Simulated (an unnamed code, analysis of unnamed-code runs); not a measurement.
# Migration in TaAlO4 (C2/m): V_O hop (2.5 Å), charge +2, part 2 of 2

Aim: the barrier of one jump in TaAlO4 (C2/m) at charge +2: V_O hop (2.5 Å). The model is a cell of 48 host atoms with 1 O taken out; O is the atom that moves.

unnamed code; plane-wave PAW DFT, LDA; nudged elastic band between two relaxed defect structures at fixed charge in a uniform background.

So far, barrier forward (eV): step 4 (nudged elastic band, charge +2, LDA) 1.26; step 6 (barrier from single points, PBEsol, PBEsol LDA, analysis of unnamed-code runs) 1.29.

## Step 7: Single point at the top of the path, LDA

A single point at the top of the band gives the levels near the gap and the populations there.

This step: plane-wave PAW DFT, LDA; single point of a defect supercell on a structure of the LDA path.

File qp2.top.probe/input.yaml:

```yaml
crystal:
  lattice:
    - [-1.95138911, 3.74990733, 6.0985647]
    - [10.10038375, 0.0, 6.1005977]
    - [12.05177286, 3.74990733, 0.00203299]
  atoms:
    - { symbol: Ta, position: [0.06603696, 0.17385943, 0.43748877] }
    - { symbol: Ta, position: [0.06694115, 0.15118395, 0.94690329] }
    - { symbol: Ta, position: [0.55824379, 0.67833073, 0.41969368] }
[... 6 atom lines left out ...]
    - { symbol: Al, position: [0.29814852, 0.49188647, 0.69990487] }
[... 5 atom lines left out ...]
    - { symbol: Al, position: [0.72197224, 0.50320725, 0.82283891] }
    - { symbol: O, position: [0.2905803, 0.93780264, 0.20126488] }
[... 2 atom lines left out ...]
    - { symbol: O, position: [0.59912325, 0.58040062, 0.63582612] }
[... 5 atom lines left out ...]
    - { symbol: O, position: [0.39397109, 0.4713534, 0.58707021] }
[... 5 atom lines left out ...]
    - { symbol: O, position: [0.59458576, 0.52696877, 0.91409317] }
[... 3 atom lines left out ...]
    - { symbol: O, position: [0.82748212, 0.67517709, 0.70524586] }
[... 2 atom lines left out ...]
    - { symbol: O, position: [0.72359906, 0.8020534, 0.32385752] }
[... 4 atom lines left out ...]
    - { symbol: O, position: [0.53077425, 0.27452575, 0.951227] }
[... 1 atom line left out ...]
    - { symbol: O, position: [0.92557162, 0.21771541, 0.03836158] }
    - { symbol: O, position: [0.94337043, 0.19873783, 0.564628] }
total_charge: 2
basis:
  ecutwfc: 420
  xc_grid: 2
hamiltonian:
  xc: lda
kpoints:
  mp_grid: { grid: [1, 1, 1] }
scf:
  occupations: { method: fixed }
  max_iter: 80
output:
  forces: true
  eigenvalues: true
  eigenstates: { localisation: true }
  populations: true
  write_density: true
  write_potential: true
  volumetric_format: npy
  elf: true
checkpoint:
  write: "../qp2.top.probe.run"
  compress: false
  write_wavefunctions: false
  write_every: 100000
```

On the command line:

```
dft run input.yaml --threads 4 --pin off --max-ram 7536MiB --backend cpu --events-out ev --progress --plain --runs-dir out
```

The job ended after 5 s (4 threads of Arm Neoverse V2, shared host; peak memory 0.71 GiB).

Read from the output:

```yaml
free_energy: -98856.0323 eV
```

States next to the filling edge at the first k-point, on the run's own zero (eigenstates.tsv). The participation number counts the atoms that a state is spread over, of 47; bands count from 0.

```
spin  band  energy (eV)  occupation  participation  largest share on  share
both   150        6.137        2.00           21.9               O36   0.12
both   151        6.218        2.00           13.3               O34   0.18
both   152        6.346        2.00           17.2               O37   0.10
both   153        6.436        2.00            6.9               O20   0.26
both   154        6.581        2.00            9.1               O35   0.17
both   155        6.608        2.00            8.7               O40   0.19
both   156        9.854        0.00            4.0               Ta2   0.47
both   157       10.692        0.00            6.9               Ta2   0.28
both   158       10.790        0.00           16.3               Ta2   0.14
both   159       10.896        0.00           16.4               Ta2   0.12
both   160       11.155        0.00           12.6               Ta7   0.21
```

Under LDA at the zone centre alone, the highest filled state is spread over 9 of 47 atoms, and the lowest empty one, 3.25 eV above it, is spread over 4 of 47 atoms.

Valence electrons by atom (Löwdin), nearest atoms first, with the excess over far atoms of the same element, which can also hold differences between inequivalent host sites (the log counts sites from 0):

```
atom  distance from the centre (Å)  electrons  excess
 O20                          0.17      6.670   0.034
 Ta3                          1.76     11.256   0.002
Al16                          1.80      1.716  -0.085
 O26                          2.41      6.670   0.033
Al10                          2.59      1.778  -0.023
 O44                          2.60      6.761   0.125
 O36                          2.73      6.614  -0.022
 O46                          2.77      6.763   0.126
```

ELF in the ac plane at fractional y = 0.562, through the centre, with atoms of Al and O within 0.45 Å of it. It is the smooth field of the valence electrons, not physical close to the nuclei.

Ten even steps from '_' (0.00) to '@' (0.84), each cell a mean:
```
________::++##%%##--..::====::..__________
__________..::::....++%%%%%%##--__________
______::----::..__==@@%%**%%@@==__..::--::
::__--##@@@@%%++..--%%@@@@@@##::::**%%%%**
::..**@@##**@@##::__--****++..__**@@@@@@##
....**@@%%%%@@**..____....______++@@@@%%**
____::++##%%**::____..++%%%%**--..--==--..
............______..**@@%%%%@@##::________
====::..________..::##@@##**@@##::______--
====::..__..::==--..--**####**==..______::
....____..==%%@@%%++..::====--..__..______
________--##@@@@@@##::==##%%**........____
________--**%%@@##==..::====--..__....____
__________::----::..==####%%##==..________
____..::----::..__::%%@@%%%%@@++______..__
....==%%@@@@%%++....**%%@@@@##::..==****==
....**@@##**@@##::__..--++==::--##@@@@@@**
....**@@%%%%@@++..____....____++@@@@@@@@**
____::==**##++....::==**++..__::++****++--
______....______==**####++::::::::....____
______....______--++**++::::++##**--______
______....__::----::......::==##**--______
__________--##%%##++..--****==::::..______
________::**@@@@@@##::++%%%%**..__________
```
Columns run along a (7.4 Å), rows up along c (12.6 Å). Atoms in or near the plane, at fractional coordinates: Al at (0.32, 0.19), Al at (0.30, 0.70), Al at (0.72, 0.82), O at (0.60, 0.64), O at (0.22, 0.28), O at (0.22, 0.78), O at (0.62, 0.43), O at (0.59, 0.91).

Electrostatic potential energy in the ac plane at fractional y = 0.562, through the centre, with atoms of Al and O within 0.45 Å of it. With pseudopotentials it is smooth inside the atoms' cores, unlike the true potential.

Values in eV, 13 rows by 16 columns, each cell a mean:
```
 14  14  14  13  12  10   9   8  -1 -13  -7   5  10  13  14  14
 14  13  12   8   6   8   9  10 -16 -27 -14   6   9  12  13  14
 13  12  -2 -27 -26   2  11  12   9   0  -7  -5  -6   2   3  11
 12  11   7  -4  -4   3   8  11   9  -2 -10  -4   1   9  12  13
 13  11   3  -8  -7  -9   2  10  -2 -27 -26   2  12  13  14  14
 14  13   9   4   2   0   4   9   2 -10 -10   1   8  12  14  14
 15  14  14  13  10  -5  -1   6  -7 -21 -20  -5   7  12  14  15
 14  14  13  12  10   9   9   9  -2 -21 -15   8  13  14  15  14
 13  12   6 -11 -12   5  10  11   5  -8  -4   6  10  11  12  13
 11  11   2 -16 -14   5  11  11   7  -5  -8  -8   0  -3   2  12
 13  12   8  -2  -5  -5  -1   8   7   3   0   3   9  12  13  13
 14  13   9  -2  -4  -4   2   8   7   2   0   4   9  13  14  14
 15  14  14  12  10   1   1   6  -9 -25 -26  -9   6  12  14  15
```
Columns run along a (7.4 Å; values clipped at the 3rd and 97th percentile), rows up along c (12.6 Å). Atoms in or near the plane, at fractional coordinates: Al at (0.32, 0.19), Al at (0.30, 0.70), Al at (0.72, 0.82), O at (0.60, 0.64), O at (0.22, 0.28), O at (0.22, 0.78), O at (0.62, 0.43), O at (0.59, 0.91).

Valence density in the ac plane at fractional y = 0.562, through the centre, with atoms of Al and O within 0.45 Å of it. It is the smooth field of the valence electrons, not physical close to the nuclei.

Ten steps, logarithmic in the rise over the least value, from '0' (0.0 e/Å³) to '9' (6.0 e/Å³), each cell a mean:
```
000012454435664210000
000011222347875310000
000123322369986311111
112467642357875333443
224799852224432245654
224799742112221245553
112455421123555333322
122222211236897421111
233221122248997421012
222222333335775311012
111123566434665311111
000024677546776321100
000013555435665311000
000012333346776310000
001123322357996311000
112577642246765323332
224799852123433346653
224688742122222356753
112344332344322344432
112222123455433332211
112221123444334442100
011222333333455542100
001113455445776532100
000013566546887421000
```
Columns run along a (7.4 Å), rows up along c (12.6 Å). Atoms in or near the plane, at fractional coordinates: Al at (0.32, 0.19), Al at (0.30, 0.70), Al at (0.72, 0.82), O at (0.60, 0.64), O at (0.22, 0.28), O at (0.22, 0.78), O at (0.62, 0.43), O at (0.59, 0.91).

The distance between the highest filled and the lowest empty level goes from 3.30 eV at the start to 3.25 eV at the top.

## Step 8: Outcome

| Property | Result |
| --- | --- |
| barrier forward | 1.26 eV |
| barrier backward | 0.11 eV |
| end less start | 1.14 eV |
| hop length | 1.97 Å |
| band iterations, as the log counts them | 14 |
| barrier from single points, PBEsol | 1.29 eV |

In words: The top of the band lies 1.26 eV above the start and 0.11 eV above the end. The ends differ by 1.14 eV, so they aren't like places or like states; the smaller barrier is only the way out of the higher one. With an assumed prefactor of 1e13 per second it gives one hop a second along this one path at about 490 K; whether such hops link up through the crystal wasn't checked. Across functionals on this path (LDA 1.256 and PBEsol 1.286 eV) the forward values spread by 0.031 eV. The order of the top as a saddle was not checked for all atoms, so a bent path could be lower. No image-charge correction is applied; it largely cancels along a path if the charge stays localised alike. Limits: sampling at the zone centre alone can move energies of charged and open-shell states by tenths of an eV or more in cells of this size; periodic copies of the defect are only 7.4 Å apart; spin–orbit coupling, which can matter with heavy atoms, is left out.

[Logs are printed without paths, hosts, clocks, repeated set-up lines and the standing remarks that a program may print on its own settings, such as how far it seeks lower states.]

[Hosts, paths, dates, database ids (printed as entryN), source tags and the programs' standing remarks are cut or masked in the printed files.]
